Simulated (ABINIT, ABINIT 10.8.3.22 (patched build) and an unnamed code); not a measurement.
## Excitons of NaF (Villiaumite) on ever denser meshes

Aim: follow the lowest exciton of NaF (Villiaumite) as the mesh is refined.

Main program and level: ABINIT 10.8.3.22 (patched build) and the unnamed code; PBEsol and many-body steps on it, plane waves.

This is a report of a sequence of runs, with most program output left out.

## 1. The starting structure

Symmetry: Fm-3m, No. 225, cubic system. Conventional cell: a = 4.640 Å, b = 4.640 Å, c = 4.640 Å, α = 90.00°, β = 90.00°, γ = 90.00°. Nearest to Na lie 6 F at 2.32 Å. Nearest to F lie 6 Na at 2.32 Å. Farther neighbours and most contacts between anions are not listed.

Structure file:

```cif
data_structure
_symmetry_space_group_name_H-M 'P 1'
_symmetry_Int_Tables_number 1
_cell_length_a 3.2810
_cell_length_b 3.2810
_cell_length_c 3.2810
_cell_angle_alpha 60.000
_cell_angle_beta 60.000
_cell_angle_gamma 60.000
_cell_volume 24.97
loop_
_atom_site_label
_atom_site_type_symbol
_atom_site_fract_x
_atom_site_fract_y
_atom_site_fract_z
_atom_site_occupancy
Na1 Na 0.00000 0.00000 0.00000 1
F2 F 0.50000 0.50000 0.50000 1
```

The cell and positions come from the Crystallography Open Database and are kept as given unless a step says otherwise.

## 2. Empty states on the mesh, 4×4×4 mesh, 34 bands

This step: ABINIT 10.8.3.22 (patched build); DFT, PBEsol, plane waves, norm-conserving pseudopotentials.

The sums over transitions need many empty states on a uniform mesh; this step solves for them.

run.abi

```
acell 3*1.0 Angstrom
rprim 
  -0.000000000000 2.320000000000 2.320000000000
  2.320000000000 -0.000000000000 2.320000000000
  2.320000000000 2.320000000000 -0.000000000000
ntypat 2
znucl 11 9
natom 2
typat 1 2
xred 
  0.000000000000 0.000000000000 0.000000000000
  0.500000000000 0.500000000000 0.500000000000
pp_dirpath "pseudos"
pseudos "Na.upf, F.upf"
ecut 38
ngkpt 4 4 4
nshiftk 1
shiftk 0 0 0
kptopt 1
chksymbreak 0
iscf -2
irdden 1
istwfk *1
nband 34
nbdbuf 4
tolwfr 1e-09
nstep 60
prtvol 0
indata_prefix "in"
outdata_prefix "out"
tmpdata_prefix "tmp"
```

The run is started by

```bash
$ abinit run.abi > log
```

Hardware: 1 MPI rank of Arm Neoverse N1, shared host.

Numbers from this step:

- gap: 6.181 eV
- k of the valence top: 0, 0, 0
- k of the conduction bottom: 0, 0, 0
- least direct gap: 6.181 eV
- k points computed: 8
- lowest point of the top converged band, above the valence top: 50.4213 eV

On this mesh the gap is 6.181 eV.

The density comes from a self-consistent run that is not shown.

## 3. Screening, 4×4×4 mesh, 30 bands, screening to 119.7 eV

The RPA dielectric matrix is built and inverted for each q.

This step: RPA screening on PBEsol, plane waves, norm-conserving pseudopotentials.

run.abi: that of step 2 with these lines changed.

```diff
@@ -20,10 +20,11 @@
 chksymbreak 0
-iscf -2
-irdden 1
 istwfk *1
-nband 34
-nbdbuf 4
-tolwfr 1e-09
-nstep 60
-prtvol 0
+occopt 1
+irdwfk 1
+optdriver 3
+nband 30
+ecuteps 4.4
+inclvkb 2
+awtr 1
+symchi 1
 indata_prefix "in"
```

The run is started by

```bash
$ abinit run.abi > log
```

This step gave:

```yaml
eps_infinity_with_local_fields_on_this_mesh_along_the_program_s_q_direction: 1.811
the_same_without_local_fields: 1.886
plasma_frequency: 29.72 eV
plane_waves_in_the_screening_matrix: 65
```

Local fields lower ε∞ by 4 %. On a Γ-centred mesh this coarse the value itself is usually too large, while a short band sum pulls it down.

## 4. Self-energy, 4×4×4 mesh, 30 bands, screening to 119.7 eV

The self-energy is evaluated for the states that the input lists, and the levels follow from it, in one-shot runs by the linearised quasiparticle equation.

This step: G0W0 on PBEsol, plane waves, norm-conserving pseudopotentials.

run.abi: that of step 3 with these lines changed.

```diff
@@ -23,8 +23,15 @@
 irdwfk 1
-optdriver 3
+optdriver 4
 nband 30
+gwcalctyp 0
+ecutsigx 38
+symsigma 1
+nkptgw 1
+kptgw 
+  0.0000000000 0.0000000000 0.0000000000
+bdgw 
+  6 12
 ecuteps 4.4
-inclvkb 2
-awtr 1
-symchi 1
+irdscr 1
+ppmodel 1
 indata_prefix "in"
```

The run is started by

```bash
$ abinit run.abi > log
```

Numbers from this step:

* G0W0 gap on the points computed: 10.49 eV
* starting gap on the mesh: 6.181 eV
* k of the valence top: 0, 0, 0
* k of the conduction bottom: 0, 0, 0
* least direct G0W0 gap on the computed points: 10.49 eV

The gap on the mesh goes from 6.18 eV to 10.49 eV, a correction of +4.31 eV.

The gap opens by 4.305 eV; the next steps shift the empty bands rigidly by 4.305 eV.

## 5. Excitons

Optical absorption needs the electron-hole interaction, solved here in a basis of vertical transitions on the mesh.

This step: Bethe-Salpeter equation on PBEsol with a scissors shift, plane waves, norm-conserving pseudopotentials.

run.abi: that of step 4 with these lines changed.

```diff
@@ -23,15 +23,17 @@
 irdwfk 1
-optdriver 4
-nband 30
-gwcalctyp 0
-ecutsigx 38
-symsigma 1
-nkptgw 1
-kptgw 
-  0.0000000000 0.0000000000 0.0000000000
-bdgw 
-  6 12
-ecuteps 4.4
+optdriver 99
+bs_calctype 1
+mbpt_sciss 4.305 eV
+bs_loband 6
+nband 10
+bs_exchange_term 1
+bs_coulomb_term 11
+bs_coupling 0
+bs_algorithm 1
+bs_freq_mesh 0 16 0.1 eV
+zcut 0.15 eV
+ecuteps 4
+ecutwfn 19
+inclvkb 2
 irdscr 1
-ppmodel 1
 indata_prefix "in"
```

The run is started by

```bash
$ abinit run.abi > log
```

This step gave:

```
direct gap of the transition levels                            : 10.49 eV
transitions in the window                                      : 384
first strong exciton (over a fiftieth of the strongest listed) : 8.298 eV
lowest state                                                   : 8.298 eV
binding of the lowest state below the direct gap               : 2.188 eV
Coulomb term of one mesh cell                                  : 1.931 eV
```

The binding is 1.1 times the screened Coulomb term of one mesh cell (1.93 eV), so it is not shown settled.

The lowest state lies at 8.298 eV, 2.188 eV under the direct gap.

Lines within 3 meV are set at the lowest of them, and the highest group, which the list may cut short, is left out. Exciton lines, with heights relative to the strongest:

| position (eV) | lines merged | oscillator strength, relative |
| --- | --- | --- |
| 8.298 | 1 | 53 |
| 8.303 | 2 | 100 |
| 9.782 | 1 | 46 |
| 9.794 | 1 | 43 |
| 9.799 | 1 | 43 |
| 10.341 | 1 | 0.0 |
| 10.353 | 2 | 0.0 |
| 10.386 | 1 | 0.1 |
| 10.403 | 1 | 0.1 |
| 10.538 | 1 | 0.0 |
| 10.546 | 1 | 0.0 |
| 10.555 | 1 | 0.0 |
| 10.697 | 1 | 0.0 |

The ε₂ has structure finer than the step of the table below, so its rows give means over 0.5 eV, whole bins alone (the curve runs from 0 to 15.9 eV). Peaks (eV: height): BSE 8.30: 4.20, 9.80: 3.64, 12.60: 2.17, 14.00: 1.18, 15.70: 1.55; no electron-hole interaction 10.50: 0.949, 12.50: 2.64, 13.10: 1.73, 15.10: 1.88; Kohn-Sham, no shift 8.20: 2.60, 8.80: 1.74, 10.80: 1.90, 11.70: 2.22, 13.60: 2.32, 14.30: 1.35, 15.10: 1.53.

Mean over the three Cartesian directions of q; broadening 0.15 eV; transition window only. Limits: finite bands, cutoff and mesh; coarse k mesh; exciton not shown settled in the k mesh. Table of ε₂ by photon energy; means over each step:

| photon energy (eV) | BSE | no electron-hole interaction | Kohn-Sham, no shift |
| --- | --- | --- | --- |
| 0.5 | 6.7e-4 | 2.8e-4 | 8.2e-4 |
| 1.0 | 0.00135 | 5.2e-4 | 0.00166 |
| 1.5 | 0.00209 | 7.7e-4 | 0.0026 |
| 2.0 | 0.00291 | 0.00106 | 0.00364 |
| 2.5 | 0.00382 | 0.00136 | 0.00492 |
| 3.0 | 0.00495 | 0.00167 | 0.00651 |
| 3.5 | 0.00630 | 0.00204 | 0.00865 |
| 4.0 | 0.00800 | 0.00244 | 0.0118 |
| 4.5 | 0.0103 | 0.0029 | 0.0170 |
| 5.0 | 0.0134 | 0.00342 | 0.0279 |
| 5.5 | 0.0181 | 0.00404 | 0.0672 |
| 6.0 | 0.0257 | 0.00481 | 0.474 |
| 6.5 | 0.0396 | 0.00575 | 0.294 |
| 7.0 | 0.0710 | 0.00697 | 0.100 |
| 7.5 | 0.178 | 0.00862 | 0.196 |
| 8.0 | 1.29 | 0.0109 | 1.40 |
| 8.5 | 1.97 | 0.0146 | 1.15 |
| 9.0 | 0.364 | 0.0212 | 0.958 |
| 9.5 | 1.23 | 0.0375 | 0.243 |
| 10.0 | 1.66 | 0.129 | 0.282 |
| 10.5 | 0.230 | 0.590 | 1.22 |
| 11.0 | 0.144 | 0.141 | 1.21 |
| 11.5 | 0.310 | 0.113 | 1.39 |
| 12.0 | 0.248 | 0.383 | 1.17 |
| 12.5 | 1.27 | 1.71 | 0.359 |
| 13.0 | 0.697 | 1.17 | 0.538 |
| 13.5 | 0.593 | 0.495 | 1.87 |
| 14.0 | 0.950 | 0.215 | 1.06 |
| 14.5 | 0.676 | 0.555 | 0.791 |
| 15.0 | 0.710 | 1.54 | 1.15 |
| 15.5 | 1.32 | 0.844 | 0.378 |

## 6. Triplet (no exchange term)

run.abi: that of step 5 with these lines changed.

```diff
@@ -28,3 +28,3 @@
 nband 10
-bs_exchange_term 1
+bs_exchange_term 0
 bs_coulomb_term 11
@@ -32,3 +32,3 @@
 bs_algorithm 1
-bs_freq_mesh 0 16 0.1 eV
+bs_freq_mesh 0 14 0.1 eV
 zcut 0.15 eV
```

The run is started by

```bash
$ abinit run.abi > log
```

The lowest triplet lies at 8.242 eV; without spin-orbit coupling triplets are dark, so no spectrum is read.

## 7. Beyond Tamm-Dancoff

run.abi: that of step 6 with these lines changed.

```diff
@@ -28,5 +28,5 @@
 nband 10
-bs_exchange_term 0
+bs_exchange_term 1
 bs_coulomb_term 11
-bs_coupling 0
+bs_coupling 1
 bs_algorithm 1
```

The run is started by

```bash
$ abinit run.abi > log
```

Numbers from this step:

```yaml
direct_gap_of_the_transition_levels: 10.49 eV
transitions_in_the_window: 384
lowest_state: 8.3 eV
binding_of_the_lowest_state_below_the_direct_gap: 2.186 eV
coulomb_term_of_one_mesh_cell: 1.931 eV
```

The binding is 1.1 times the screened Coulomb term of one mesh cell (1.93 eV), so it is not shown settled.

The lowest state lies at 8.300 eV, 2.186 eV under the direct gap.

The ε₂ has structure finer than the step of the table below, so its rows give means over 0.5 eV, whole bins alone (the curve runs from 0 to 13.9 eV). Peaks (eV: height): BSE 8.30: 4.21, 9.80: 3.65, 12.60: 2.16; no electron-hole interaction 10.50: 0.949, 12.50: 2.64, 13.10: 1.73; Kohn-Sham, no shift 6.20: 0.942, 8.20: 2.60, 8.80: 1.74, 10.80: 1.90, 11.70: 2.22, 13.60: 2.32.

Mean over the three Cartesian directions of q; broadening 0.15 eV; transition window only. Limits: finite bands, cutoff and mesh; coarse k mesh; exciton not shown settled in the k mesh. ε₂ against photon energy; means over each step:

| photon energy (eV) | BSE | no electron-hole interaction | Kohn-Sham, no shift |
| --- | --- | --- | --- |
| 0.5 | 6.7e-4 | 2.8e-4 | 8.2e-4 |
| 1.0 | 0.00135 | 5.2e-4 | 0.00166 |
| 1.5 | 0.00209 | 7.7e-4 | 0.0026 |
| 2.0 | 0.00291 | 0.00106 | 0.00364 |
| 2.5 | 0.00382 | 0.00136 | 0.00492 |
| 3.0 | 0.00494 | 0.00167 | 0.00651 |
| 3.5 | 0.00630 | 0.00204 | 0.00865 |
| 4.0 | 0.00800 | 0.00244 | 0.0118 |
| 4.5 | 0.0103 | 0.0029 | 0.0170 |
| 5.0 | 0.0134 | 0.00342 | 0.0279 |
| 5.5 | 0.0181 | 0.00404 | 0.0672 |
| 6.0 | 0.0257 | 0.00481 | 0.474 |
| 6.5 | 0.0396 | 0.00575 | 0.294 |
| 7.0 | 0.0710 | 0.00697 | 0.100 |
| 7.5 | 0.178 | 0.00862 | 0.196 |
| 8.0 | 1.29 | 0.0109 | 1.40 |
| 8.5 | 1.97 | 0.0146 | 1.15 |
| 9.0 | 0.364 | 0.0212 | 0.958 |
| 9.5 | 1.23 | 0.0375 | 0.243 |
| 10.0 | 1.66 | 0.129 | 0.282 |
| 10.5 | 0.230 | 0.590 | 1.22 |
| 11.0 | 0.144 | 0.141 | 1.21 |
| 11.5 | 0.306 | 0.113 | 1.39 |
| 12.0 | 0.248 | 0.383 | 1.17 |
| 12.5 | 1.26 | 1.71 | 0.359 |
| 13.0 | 0.694 | 1.17 | 0.538 |
| 13.5 | 0.589 | 0.495 | 1.87 |

## 8. RPA with local fields (no direct term)

run.abi: that of step 7 with these lines changed.

```diff
@@ -29,6 +29,6 @@
 bs_exchange_term 1
-bs_coulomb_term 11
-bs_coupling 1
-bs_algorithm 1
-bs_freq_mesh 0 14 0.1 eV
+bs_coulomb_term 0
+bs_coupling 0
+bs_algorithm 2
+bs_freq_mesh 0 16 0.1 eV
 zcut 0.15 eV
@@ -38,2 +38,4 @@
 irdscr 1
+bs_haydock_niter 300
+bs_haydock_tol -0.02 0
 indata_prefix "in"
```

The run is started by

```bash
$ abinit run.abi > log
```

This step gave:

```yaml
direct_gap_of_the_transition_levels: 10.49 eV
transitions_in_the_window: 384
```

## 9. Dielectric constant by perturbation theory

This step: unnamed code; DFT, PBEsol, linear response to an electric field, plane waves, PAW.

ε∞ sets how strongly the crystal screens. Perturbation theory gives it with local fields and without a sum over empty bands.

input.yaml

```yaml
crystal:
  lattice:
    - [0.0, 2.32, 2.32]
    - [2.32, 0.0, 2.32]
    - [2.32, 2.32, 0.0]
  atoms:
    - { symbol: Na, position: [0.0, 0.0, 0.0] }
    - { symbol: F, position: [0.5, 0.5, 0.5] }
kpoints:
  mp_grid: { grid: [8, 8, 8] }
hamiltonian:
  xc: pbesol
scf:
  occupations: { method: fixed }
dielectric: {}
```

The run is started by

```bash
$ dft run input.yaml --threads 1 --pin off --max-ram 1382MiB --backend cpu --events-out ev --progress --plain --runs-dir out
```

It took 8.5 s on 1 thread; peak memory 0.29 GiB.

The field response gives a mean ε∞ of 1.89, which the model screening below takes as its input.

## 10. Model screening

This step: ABINIT 10.8.3.22 (patched build); Bethe-Salpeter equation on PBEsol with a scissors shift, plane waves, norm-conserving pseudopotentials.

run.abi: that of step 8 with these lines changed.

```diff
@@ -29,3 +29,3 @@
 bs_exchange_term 1
-bs_coulomb_term 0
+bs_coulomb_term 21
 bs_coupling 0
@@ -37,3 +37,4 @@
 inclvkb 2
-irdscr 1
+mdf_epsinf 1.89
+irdden 1
 bs_haydock_niter 300
```

The run is started by

```bash
$ abinit run.abi > log
```

Numbers from this step:

| Property | Result |
| --- | --- |
| direct gap of the transition levels | 10.49 eV |
| transitions in the window | 384 |
| Coulomb term of one mesh cell | 1.847 eV |

## 11. Empty states on the mesh, 6×6×6 mesh, 22 bands

This step: DFT, PBEsol, plane waves, norm-conserving pseudopotentials.

run.abi

```
acell 3*1.0 Angstrom
rprim 
  -0.000000000000 2.320000000000 2.320000000000
  2.320000000000 -0.000000000000 2.320000000000
  2.320000000000 2.320000000000 -0.000000000000
ntypat 2
znucl 11 9
natom 2
typat 1 2
xred 
  0.000000000000 0.000000000000 0.000000000000
  0.500000000000 0.500000000000 0.500000000000
pp_dirpath "pseudos"
pseudos "Na.upf, F.upf"
ecut 38
ngkpt 6 6 6
nshiftk 1
shiftk 0.11 0.21 0.31
kptopt 3
chksymbreak 0
iscf -2
irdden 1
istwfk *1
nband 22
nbdbuf 4
tolwfr 1e-09
nstep 60
prtvol 0
indata_prefix "in"
outdata_prefix "out"
tmpdata_prefix "tmp"
```

The run is started by

```bash
$ abinit run.abi > log
```

Numbers from this step:

```yaml
gap: 6.258 eV
k_of_the_valence_top: 0.0183, 0.035, 0.0517
k_of_the_conduction_bottom: 0.0183, 0.035, 0.0517
least_direct_gap: 6.258 eV
k_points_computed: 216
lowest_point_of_the_top_converged_band_above_the_valence_top: 26.79 eV
```

On this mesh the gap is 6.258 eV.

## 12. Denser, shifted k mesh (6×6×6)

This step: Bethe-Salpeter equation on PBEsol with a scissors shift, plane waves, norm-conserving pseudopotentials.

run.abi: that of step 11 with these lines changed.

```diff
@@ -20,10 +20,23 @@
 chksymbreak 0
-iscf -2
+istwfk *1
+occopt 1
+irdwfk 1
+optdriver 99
+bs_calctype 1
+mbpt_sciss 4.305 eV
+bs_loband 6
+nband 10
+bs_exchange_term 1
+bs_coulomb_term 21
+bs_coupling 0
+bs_algorithm 2
+bs_freq_mesh 0 17 0.1 eV
+zcut 0.15 eV
+ecuteps 3
+ecutwfn 19
+inclvkb 2
+mdf_epsinf 1.89
 irdden 1
-istwfk *1
-nband 22
-nbdbuf 4
-tolwfr 1e-09
-nstep 60
-prtvol 0
+bs_haydock_niter 300
+bs_haydock_tol -0.02 0
 indata_prefix "in"
```

The run is started by

```bash
$ abinit run.abi > log
```

Numbers from this step:

```yaml
direct_gap_of_the_transition_levels: 10.56 eV
transitions_in_the_window: 1296
coulomb_term_of_one_mesh_cell: 1.232 eV
```

The ε₂ has structure finer than the step of the table below, so its rows give means over 0.5 eV, whole bins alone (the curve runs from 0 to 16.9 eV). Peaks (eV: height): BSE 8.70: 5.82, 14.60: 1.23; no electron-hole interaction 11.80: 0.790, 13.10: 1.05, 15.20: 1.41; Kohn-Sham, no shift 7.50: 0.792, 8.80: 1.06, 10.90: 1.41, 13.70: 1.95.

Mean over the three Cartesian directions of q; broadening 0.15 eV; transition window only. Limits: finite bands, cutoff and mesh; exciton not shown settled in the k mesh. ε₂ against photon energy; means over each step:

| photon energy (eV) | BSE | no electron-hole interaction | Kohn-Sham, no shift |
| --- | --- | --- | --- |
| 0.5 | 6.7e-4 | 2.2e-4 | 7.8e-4 |
| 1.0 | 0.00136 | 5.0e-4 | 0.00159 |
| 1.5 | 0.00208 | 7.7e-4 | 0.00246 |
| 2.0 | 0.00291 | 0.00102 | 0.00343 |
| 2.5 | 0.00380 | 0.00132 | 0.00459 |
| 3.0 | 0.00490 | 0.00164 | 0.00602 |
| 3.5 | 0.00621 | 0.00198 | 0.00784 |
| 4.0 | 0.00784 | 0.00237 | 0.0104 |
| 4.5 | 0.00997 | 0.00280 | 0.0141 |
| 5.0 | 0.0129 | 0.00330 | 0.0207 |
| 5.5 | 0.0170 | 0.00390 | 0.0361 |
| 6.0 | 0.0234 | 0.00461 | 0.137 |
| 6.5 | 0.0341 | 0.00550 | 0.253 |
| 7.0 | 0.0549 | 0.00658 | 0.601 |
| 7.5 | 0.106 | 0.00801 | 0.740 |
| 8.0 | 0.310 | 0.00994 | 0.567 |
| 8.5 | 2.64 | 0.0127 | 0.683 |
| 9.0 | 1.90 | 0.0172 | 0.979 |
| 9.5 | 0.745 | 0.0258 | 0.853 |
| 10.0 | 0.527 | 0.0522 | 0.692 |
| 10.5 | 0.428 | 0.215 | 0.966 |
| 11.0 | 0.702 | 0.334 | 1.28 |
| 11.5 | 0.656 | 0.716 | 0.964 |
| 12.0 | 0.518 | 0.662 | 0.731 |
| 12.5 | 0.714 | 0.579 | 0.823 |
| 13.0 | 0.961 | 0.845 | 0.839 |
| 13.5 | 1.07 | 0.938 | 1.58 |
| 14.0 | 0.957 | 0.787 | 1.56 |
| 14.5 | 1.12 | 0.741 | 0.950 |
| 15.0 | 1.04 | 1.16 | 0.610 |
| 15.5 | 0.819 | 1.17 | 0.374 |
| 16.0 | 0.469 | 0.832 | 0.266 |
| 16.5 | 0.299 | 0.768 | 0.176 |

(Continued in part 2 of 2.)

[Paths, hosts, dates, memory and timing lines, banners, echoed tables and standing remarks are left out of the program output.]

[Logs are printed without paths, hosts, clocks, repeated set-up lines and the standing remarks that a program may print on its own settings, such as how far it seeks lower states.]

[Runs of the session that timed out or met a known fault of the program may be left out.]

[Hosts, paths, dates, database ids (printed as entryN), source tags and the programs' standing remarks are cut or masked in the printed files.]

[G0W0 gaps are taken among the corrected bands and points alone; a level outside them can change the order at an edge.]

[Where the unnamed code stands beside ABINIT at settings called matched, ABINIT's density can come from a denser mesh and the files from another edition; pairs whose starting gaps differed by over 0.03 eV were left out, so agreement reads better than it is.]
